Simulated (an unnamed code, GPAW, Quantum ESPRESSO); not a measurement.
# Bands by layer and vacuum level of trilayer P, part 7 of 8

Wanted: the bands by layer, the work function or ionisation potential, and valence spectra of trilayer P.

unnamed code, Quantum ESPRESSO 7.5 and GPAW 26.7.0; DFT, LDA, plane-wave PAW, default files, scalar-relativistic (the session's first sound run).

So far, work function, upper face (eV): step 3 (relaxation, LDA) 4.45; step 4 (bands by layer, LDA) 4.50; step 6 (Quantum ESPRESSO: planar potential) 4.51.

### Step 9. GPAW, plane waves

This step: DFT, LDA, PAW datasets of GPAW, plane waves, scalar-relativistic (GPAW 26.7.0).

GPAW, with its own PAW datasets and plane waves, is a further check on the main run's cell.

run.py reads:

```python
import json
import numpy as np
from ase import Atoms
from ase.parallel import paropen
from gpaw import GPAW, PW, FermiDirac, Mixer, MixerDif, setup_paths

atoms = Atoms(['P', 'P', 'P', 'P', 'P', 'P', 'P', 'P', 'P', 'P', 'P', 'P'],
              cell=[[3.751818, 0.0, 0.0], [0.0, 3.345353, 0.0], [0.0, 0.0, 27.614768]],
              scaled_positions=[[0.444175, -0.0, 0.716969], [0.055825, 0.5, 0.716969], [0.944987, 0.5, 0.637527], [0.555013, 0.0, 0.637527], [0.443858, 0.5, 0.539855], [0.056142, -0.0, 0.539855], [0.943858, -0.0, 0.460145], [0.556142, 0.5, 0.460145], [0.444987, 0.0, 0.362473], [0.055013, 0.5, 0.362473], [0.944175, 0.5, 0.283031], [0.555825, -0.0, 0.283031]],
              pbc=(True, True, True))
params = dict(mode=PW(420),
              xc='LDA',
              kpts={'size': (8, 8, 1), 'gamma': True},
              occupations=FermiDirac(0.02),
              nbands=-12,
              maxiter=200,
              txt='gs.txt',
              mixer=Mixer(0.05, 8, 80))
atoms.calc = calc = GPAW(**params)
atoms.get_potential_energy()
ef = calc.get_fermi_level()
nk, ns = len(calc.get_ibz_k_points()), calc.get_number_of_spins()
out = dict(free=atoms.get_potential_energy(force_consistent=True), ef=ef, nel=calc.get_number_of_electrons(), cell=atoms.cell[:], frac=atoms.get_scaled_positions(wrap=False),
           eig=[[calc.get_eigenvalues(k, s) for k in range(nk)] for s in range(ns)], forces=atoms.get_forces(apply_constraint=False))
out['v'] = calc.get_electrostatic_potential().mean(axis=(0, 1))
out['site_potential'] = calc.get_atomic_electrostatic_potentials()
dos = calc.dos(shift_fermi_level=False)
e = ef + np.arange(-30, 12, 0.05)
out['e'], out['dos'] = e - ef, dos.raw_dos(e, width=0.12)
kpts = [[0.5, 0.0, 0.0], [0.4375, 0.0, 0.0], [0.375, 0.0, 0.0], [0.3125, 0.0, 0.0], ..., [0.5, 0.05, 0.0]]  # list cut here
bands = calc.fixed_density(kpts=kpts, symmetry='off', txt='bands.txt', convergence={'bands': -3})
out['band_e'] = [[bands.get_eigenvalues(k, s) for k in range(len(kpts))] for s in range(ns)]
bands.write('bands.gpw', mode='all')
with paropen('out.json', 'w') as f:
    json.dump(out, f, default=lambda a: a.tolist())
```

Run with:

```console
$ OMP_NUM_THREADS=1 mpirun -n 4 gpaw python run.py > run.log
```

The log of the run:

```text
__  _  _
 | _ |_)|_||  |
 |__||  | ||/\| - 26.7.0

units:  Angstrom and eV
cores:  4
OpenMP: True

Versions:

Paths:

Git-hashes:

OMP_NUM_THREADS: 1

Environment variables:
  GPAW_CPUPY:          False
  GPAW_DEBUG:          False
  GPAW_MPI_BACKEND:    cgpaw
  GPAW_MPI_OPTIONS:    None
  GPAW_NO_C_EXTENSION: False
  GPAW_NO_GPU_MPI:     False
  GPAW_TRACE:          False
  GPAW_USE_GPUS:       False

Input parameters:
  mode=PW(ecut=420.0),
  kpts=MonkhorstPack(size=(8, 8, 1), gamma=True),
  maxiter=200,
  mixer=Pulay(name='pulay', nmaxold=8, beta=0.05, weight=80, sigma=0.015, g_ss=None),
  nbands=-12,
  occupations=Occupations(name='fermi-dirac', width=0.02, fixmagmom=False),
  xc=XC(name='LDA')

Diagonalizing LCAO Hamiltonian
Converting LCAO to pw mode
   .--------.
  /|        |
 * |        |
 | |        |
 | |        |
 | |        |
 | |        |
 | |        |
 | |        |
 | |        |
 | |        |
 | P        |
 | | P      |
 | |       P|
 | |  P     |
 | |        |
 | |        |
 | |  P     |
 |P|        |
 | |   P    |
 | |     P  |
 | |        |
 | |        |
 |P|        |
 | | P      |
 | |      P |
 | |  P     |
 | |        |
 | |        |
 | |        |
 | |        |
 | |        |
 | |        |
 | |        |
 | .--------.
 |/        /
 *--------*

Atoms  # Å, Bohr magnetons
|    | symbol |        x |        y |         z |    initial magnetic moments |
|----|--------|----------|----------|-----------|-----------------------------|
|  0 |      P | 1.666464 | 0.000000 | 19.798933 | ( 0.0000,  0.0000,  0.0000) |
|  1 |      P | 0.209445 | 1.672676 | 19.798933 | ( 0.0000,  0.0000,  0.0000) |
|  2 |      P | 3.545419 | 1.672676 | 17.605160 | ( 0.0000,  0.0000,  0.0000) |
|  3 |      P | 2.082308 | 0.000000 | 17.605160 | ( 0.0000,  0.0000,  0.0000) |
|  4 |      P | 1.665274 | 1.672676 | 14.907971 | ( 0.0000,  0.0000,  0.0000) |
|  5 |      P | 0.210635 | 0.000000 | 14.907971 | ( 0.0000,  0.0000,  0.0000) |
|  6 |      P | 3.541183 | 0.000000 | 12.706797 | ( 0.0000,  0.0000,  0.0000) |
|  7 |      P | 2.086544 | 1.672676 | 12.706797 | ( 0.0000,  0.0000,  0.0000) |
|  8 |      P | 1.669510 | 0.000000 | 10.009608 | ( 0.0000,  0.0000,  0.0000) |
|  9 |      P | 0.206399 | 1.672676 | 10.009608 | ( 0.0000,  0.0000,  0.0000) |
| 10 |      P | 3.542373 | 1.672676 |  7.815835 | ( 0.0000,  0.0000,  0.0000) |
| 11 |      P | 2.085354 | 0.000000 |  7.815835 | ( 0.0000,  0.0000,  0.0000) |

Unit cell  # Å
| periodic |        x |        y |         z |   lengths |    angles |
|----------|----------|----------|-----------|-----------|-----------|
|      yes | 3.751818 | 0.000000 |  0.000000 |  3.751818 | 90.000000 |
|      yes | 0.000000 | 3.345353 |  0.000000 |  3.345353 | 90.000000 |
|      yes | 0.000000 | 0.000000 | 27.614768 | 27.614768 | 90.000000 |

Number of symmetries: 4
Symmetry operations  # r_c * U_cc + t_c -> r_c
|   | kind |            matrix            |
|---|------|------------------------------|
| 0 |  E   |  1, 0, 0,  0, 1, 0,  0, 0, 1 |
| 1 |  σ   |  1, 0, 0,  0,-1, 0,  0, 0, 1 |
| 2 |  C2  | -1, 0, 0,  0, 1, 0,  0, 0,-1 |
| 3 |  i   | -1, 0, 0,  0,-1, 0,  0, 0,-1 |

BZ-sampling:
  Number of BZ points: 64
  Number of IBZ points: 25

  Monkhorst-Pack size: [8, 8, 1]
  Monkhorst-Pack shift: [0.0625, 0.0625, 0.0]

K-points  # in reciprocal-cell coordinates
|     |                                coordinates |     weight |
|-----|--------------------------------------------|------------|
|   0 | (  0.00000000,   0.00000000,   0.00000000) | 0.01562500 |
|   1 | (  0.00000000,   0.12500000,   0.00000000) | 0.03125000 |
|   2 | (  0.00000000,   0.25000000,   0.00000000) | 0.03125000 |
|   3 | (  0.00000000,   0.37500000,   0.00000000) | 0.03125000 |
|   4 | (  0.00000000,   0.50000000,   0.00000000) | 0.01562500 |
|   5 | (  0.12500000,   0.00000000,   0.00000000) | 0.03125000 |
|   6 | (  0.12500000,   0.12500000,   0.00000000) | 0.06250000 |
|   7 | (  0.12500000,   0.25000000,   0.00000000) | 0.06250000 |
|   8 | (  0.12500000,   0.37500000,   0.00000000) | 0.06250000 |
|   9 | (  0.12500000,   0.50000000,   0.00000000) | 0.03125000 |
| ... |                                            |            |
|  24 | (  0.50000000,   0.50000000,   0.00000000) | 0.01562500 |

Plane wave coefficients: 6831
Cutoff: 420.0 eV

Spin-components: 1 (collinear spins)
Bands:           42
Projectors:      60
Spin-degeneracy: 2
Datatype:        complex128

  Storage: CPU
  Wave functions: 114_760_800 bytes (28_690_200 per core)
  Projectors: 71_042_400 bytes (17_760_600 per core)

Parallelization:
  kpt:    4
  domain: 1
  band:   1

Density:
  Valence electrons: 60.0
  Components: 1
  Grid points: [ 18  16 135]
  Charge: 0.0  # |e|

Potential:
  Grid points: [ 18  16 135]

species:
  P:
    name:    Phosphorus
    Z:       15.0
    valence: 5
    core:    10
    charge:  0.0  # [|e|]
    file:    P.LDA.gz
    compensation charges:
      type: gauss
      rc: 0.30  # [Å]
      lmax: 2
    cutoffs:
      filter: 1.69  # [Å]
      core: 1.81  # [Å]
    projectors
    | kind |    occ | energy [eV] | rcut [Å] |
    |------|--------|-------------|----------|
    |   3s |  2.000 |     -14.015 |    0.953 |
    |   3p |  3.000 |      -5.596 |    0.953 |
    |    s |        |      13.197 |    0.953 |
    |    p |        |      21.615 |    0.953 |
    |    d |        |       0.000 |    0.953 |

    Using partial waves for P as LCAO basis

Reference energy: -111271.269689  # eV

eigensolver:
  PPCG
  Converge bands: occupied
  niter=2

density mixing:
  Pulay-Mixer
  Linear mixing parameters: 0.05
  Old densities: 8
  Fourier metric: weight=80, sigma=0.015

occupation numbers:
  Fermi-Dirac:
    width: 0.0200  # eV

poisson solver:
  ecut: 3360.0  # eV

xc functional:
  name: None

convergence criteria:
- Maximum [total energy] change in last 3 cyles: 0.0005 eV / valence electron
- Maximum integral of absolute [dens]ity change: 0.0001 electrons / valence electron
- Maximum integral of absolute [eigenst]ate change: 4e-08 eV^2 / valence electron
maximum number of iterations: 200

SCF iterations
|iter     |      energy | eigst |  dens |
|---------|-------------|-------|-------|
|iter:   1|  -71.326975 | +0.23 |       |
|iter:   2|  -71.690346 | -1.51 | -1.05 |
|iter:   3|  -71.585457 | -2.82 | -1.10 |
|iter:   4|  -71.350982 | -2.15 | -1.15 |
|iter:   5|  -71.329685 | -3.18 | -1.64 |
|iter:   6|  -71.326806c| -4.07 | -1.77 |
|iter:   7|  -71.304727c| -3.13 | -1.88 |
|iter:   8|  -71.301884c| -3.91 | -2.18 |
|iter:   9|  -71.302412c| -4.31 | -2.50 |
|iter:  10|  -71.300948c| -4.40 | -2.53 |
|iter:  11|  -71.300837c| -5.29 | -3.13 |
|iter:  12|  -71.300823c| -5.93 | -3.28 |
|iter:  13|  -71.300819c| -6.94 | -3.89 |
|iter:  14|  -71.300821c| -7.40 | -3.95 |
|iter:  15|  -71.300819c| -7.71c| -4.09c|

Converged in 15 steps
Energy contributions relative to reference atoms: (reference = -111271.269689)

Energy contributions:
  Kinetic:          95.283639
  Coulomb:         -81.216930
  Zero:             -0.298488
  External:          0.000000
  Xc:              -85.066992
  Entropy:          -0.004099
  Spinorbit:         0.000000
  ----------------------------
  Free energy:     -71.302869
  Extrapolated:    -71.300819

dipole moment: (0.000016, -54.454706, 0.000120)  # |e|*Ang

Fermi level: 2.661
Eigenvalues  # (at kpt = [0.000, 0.000, 0.000])
| band index |      eig [eV] | occ [0-2] |
|------------|---------------|-----------|
|          0 |       -13.956 |     2.000 |
|        ... |               |           |
|         22 |        -0.452 |     2.000 |
|         23 |        -0.421 |     2.000 |
|         24 |        -0.103 |     2.000 |
|         25 |        -0.066 |     2.000 |
|         26 |         0.195 |     2.000 |
|         27 |         1.807 |     2.000 |
|         28 |         1.835 |     2.000 |
|         29 |         2.633 |     1.610 |
|         30 |         2.672 |     0.749 |
|         31 |         3.159 |     0.000 |
|         32 |         3.164 |     0.000 |
|         33 |         3.376 |     0.000 |
|         34 |         3.714 |     0.000 |
|         35 |         4.301 |     0.000 |
|         36 |         4.687 |     0.000 |
|         37 |         5.136 |     0.000 |
|        ... |               |           |
|         41 |         6.976 |     0.000 |

No gap
No difference between direct/indirect transitions

Forces  # eV/Ang
|        x |       y |        z |
|----------|---------|----------|
|  0.02183 | 0.00000 |  0.17738 |  # P    0
| -0.02183 | 0.00000 |  0.17738 |  # P    1
|  0.10566 | 0.00000 | -0.00859 |  # P    2
| -0.10566 | 0.00000 | -0.00859 |  # P    3
|  0.13074 | 0.00000 |  0.01957 |  # P    4
| -0.13074 | 0.00000 |  0.01957 |  # P    5
|  0.13074 | 0.00000 | -0.01957 |  # P    6
| -0.13074 | 0.00000 | -0.01957 |  # P    7
|  0.10566 | 0.00000 |  0.00859 |  # P    8
| -0.10566 | 0.00000 |  0.00859 |  # P    9
|  0.02183 | 0.00000 | -0.17738 |  # P   10
| -0.02183 | 0.00000 | -0.17738 |  # P   11

  Forces:   0.534  #

Max RSS: 378.742  # MiB
```

Numbers from this step:

- free energy: -71.3029 eV
- Fermi energy: 2.661 eV
- work function, upper face: 4.497 eV
- work function, lower face: 4.497 eV
- DOS at the Fermi level: 2.709 states/eV/cell

A(k,E), total over k along the path and E. Zero: Fermi level.

Ten even steps from '0' (0.0 eV⁻¹) to '9' (11.4 eV⁻¹), each cell a mean:
```
9766241011200343442316000232111123959
2432114322211233346350000000000000262
0153001343210023335330000000000000010
0223311233310012222300000000000000000
3200301110133100100000000000000000243
6100152223223200000000000000000002656
1401132100000221000000000000000014201
0141114000000133210221000000000133000
0002112100011247754763321000123231000
0123322523334544576116225545411331000
4544222356654210139101421362123432234
8522201142100000141820133102213300048
1453310021000001410162000000034222361
3035452323100023233226300000033111633
0211357422422455423411430000231112500
0110016655687642231250233001213225100
2001121233442201103334033313320016222
0100010122232010010015303564300060000
0011100100003200100000632233000330000
0000002111112211000000165544323600000
0000020000000220000000013463345100000
0000221100111110000000000003342000000
```
Columns: k along the path (Å⁻¹) from 0 to 3.55 (not evenly spaced); rows upwards: E (eV) from -7.7 to 1.52.

Peaks of A(k,E) at the labelled points: for each region the eleven nearest the zero at most, each over 6 % of that point's highest, and the highest may be left out; weight and spread sum the levels within three half widths or 0.3 eV, so near peaks share levels. Peaks of the spectral function, the first 40 of 93 rows:

| point | weight on | E (eV) | A (1/eV) | weight near the peak | rms spread of levels (eV) |
| --- | --- | --- | --- | --- | --- |
| X | total | -5.38 | 6.452 | 2 | 0 |
| X | total | -4.18 | 6.655 | 2 | 0 |
| X | total | -3.22 | 13.23 | 6 | 0.085 |
| X | total | -2.9 | 8.197 | 4 | 0.123 |
| X | total | -0.9 | 7.811 | 4 | 0.12 |
| X | total | -0.66 | 9.139 | 6 | 0.167 |
| X | total | -0.52 | 8.668 | 4 | 0.083 |
| X | total | 1.24 | 13.37 | 6 | 0.09 |
| X | top | -5.38 | 1.665 | 0.512 | 0 |
| X | top | -4.18 | 2.953 | 0.903 | 0 |
| X | top | -3.18 | 5.091 | 2.575 | 0.141 |
| X | top | -2.92 | 2.562 | 1.494 | 0.12 |
| X | top | -0.9 | 2.149 | 1.431 | 0.113 |
| X | top | -0.66 | 3.746 | 1.989 | 0.147 |
| X | top | 1.24 | 3.457 | 1.489 | 0.092 |
| X | top | 1.4 | 3.182 | 3 | 0.183 |
| X | middle | -5.38 | 3.122 | 0.976 | 0 |
| X | middle | -4.18 | 0.749 | 0.195 | 0 |
| X | middle | -3.34 | 5.626 | 2.006 | 0.065 |
| X | middle | -2.9 | 3.094 | 1.011 | 0.091 |
| X | middle | -0.9 | 3.514 | 1.138 | 0.069 |
| X | middle | -0.5 | 3.12 | 0.988 | 0.051 |
| X | middle | 1.24 | 6.5 | 3.022 | 0.088 |
| Γ | total | -3.12 | 9.875 | 3 | 0.025 |
| Γ | total | -2.74 | 7.347 | 3 | 0.132 |
| Γ | total | -2.48 | 4.305 | 3 | 0.132 |
| Γ | total | -0.84 | 6.479 | 2 | 0.014 |
| Γ | total | 0 | 6.589 | 2 | 0.019 |
| Γ | total | 0.5 | 7.387 | 3 | 0.101 |
| Γ | total | 0.7 | 4.876 | 3 | 0.101 |
| Γ | total | 1.04 | 3.866 | 1 | 0 |
| Γ | top | -3.48 | 1.436 | 0.324 | 0 |
| Γ | top | -3.12 | 2.71 | 0.762 | 0.019 |
| Γ | top | -2.74 | 3.248 | 1.247 | 0.12 |
| Γ | top | -2.48 | 1.421 | 1.247 | 0.12 |
| Γ | top | -0.84 | 1.901 | 0.583 | 0.014 |
| Γ | top | -0.02 | 2.172 | 0.648 | 0.018 |
| Γ | top | 0.5 | 3.097 | 1.184 | 0.095 |
| Γ | top | 1.04 | 1.233 | 0.314 | 0 |
| Γ | middle | -3.48 | 1.504 | 0.345 | 0 |

The planar mean, electrostatic potential oscillates, so the rows of the table below give means over windows of 2.45 Å about each position, cut where the curve ends. Its maxima inside the range that stand out by 2 % of the span (Å: eV): 8.9: -0.763, 11.4: 2.01, 13.8: -0.755, 16.3: 2.01, 18.7: -0.763. Its minima: 7.8: -24.2, 10.0: -24.4, 12.7: -24.4, 14.9: -24.4, 17.6: -24.4, 19.8: -24.2.

From the Fermi level. Planar mean, electrostatic potential against z; means over each step:

z (Å), planar mean, electrostatic potential (eV) and a bar from the least value:
```
     1.23        4.5 ##############################
     3.68        4.5 ##############################
     6.12        2.2 ##########################
     8.58      -11.1 
    11.03       -6.9 ########
    13.47      -11.1 
    15.93       -6.9 ########
    18.38      -11.1 
    20.83       -4.4 #############
    23.28        4.5 ##############################
    25.73        4.5 ##############################
```

The DOS has structure finer than the step of the table below, so its rows give means over 0.5 eV, whole bins alone (the curve runs from -17.9 to 1.15 eV). Peaks (eV: height): -10.15: 6.87, -5.85: 6.82, -5.35: 6.38, -4.85: 7.94, -3.85: 8.76, -2.95: 7.48, -2.55: 7.61.

DOS against E, zero at the Fermi level; means over each step:

E (eV), DOS (states/eV/cell) and a bar:
```
    -17.5       0.00 
    -17.0       0.01 
    -16.5       0.64 ###
    -16.0       1.74 ########
    -15.5       1.92 #########
    -15.0       1.87 ########
    -14.5       2.33 ##########
    -14.0       1.99 #########
    -13.5       3.81 #################
    -13.0       4.32 ###################
    -12.5       3.23 ##############
    -12.0       2.35 ###########
    -11.5       0.81 ####
    -11.0       1.52 #######
    -10.5       3.90 #################
    -10.0       5.00 ######################
     -9.5       2.25 ##########
     -9.0       3.22 ##############
     -8.5       1.72 ########
     -8.0       1.88 ########
     -7.5       3.20 ##############
     -7.0       4.56 ####################
     -6.5       3.66 ################
     -6.0       5.58 #########################
     -5.5       5.64 #########################
     -5.0       5.65 #########################
     -4.5       5.15 #######################
     -4.0       5.85 ##########################
     -3.5       5.82 ##########################
     -3.0       6.64 ##############################
     -2.5       6.70 ##############################
     -2.0       4.58 #####################
     -1.5       4.64 #####################
     -1.0       5.21 #######################
     -0.5       1.85 ########
      0.0       1.88 ########
      0.5       2.75 ############
```

Levels are drawn here with a half width of 0.1 eV, so heights of A(k,E) don't compare between steps with other widths.

(Part 7 of 8 ends here.)

[Logs are printed without paths, hosts, clocks, repeated set-up lines and the standing remarks that a program may print on its own settings, such as how far it seeks lower states.]

[Hosts, paths, dates, database ids (printed as entryN), source tags and the programs' standing remarks are cut or masked in the printed files.]

[Maps of the electrostatic potential energy from the unnamed code leave out the sawtooth potential of an applied field or a dipole correction, so their vacuum need not be flat; work functions include it.]
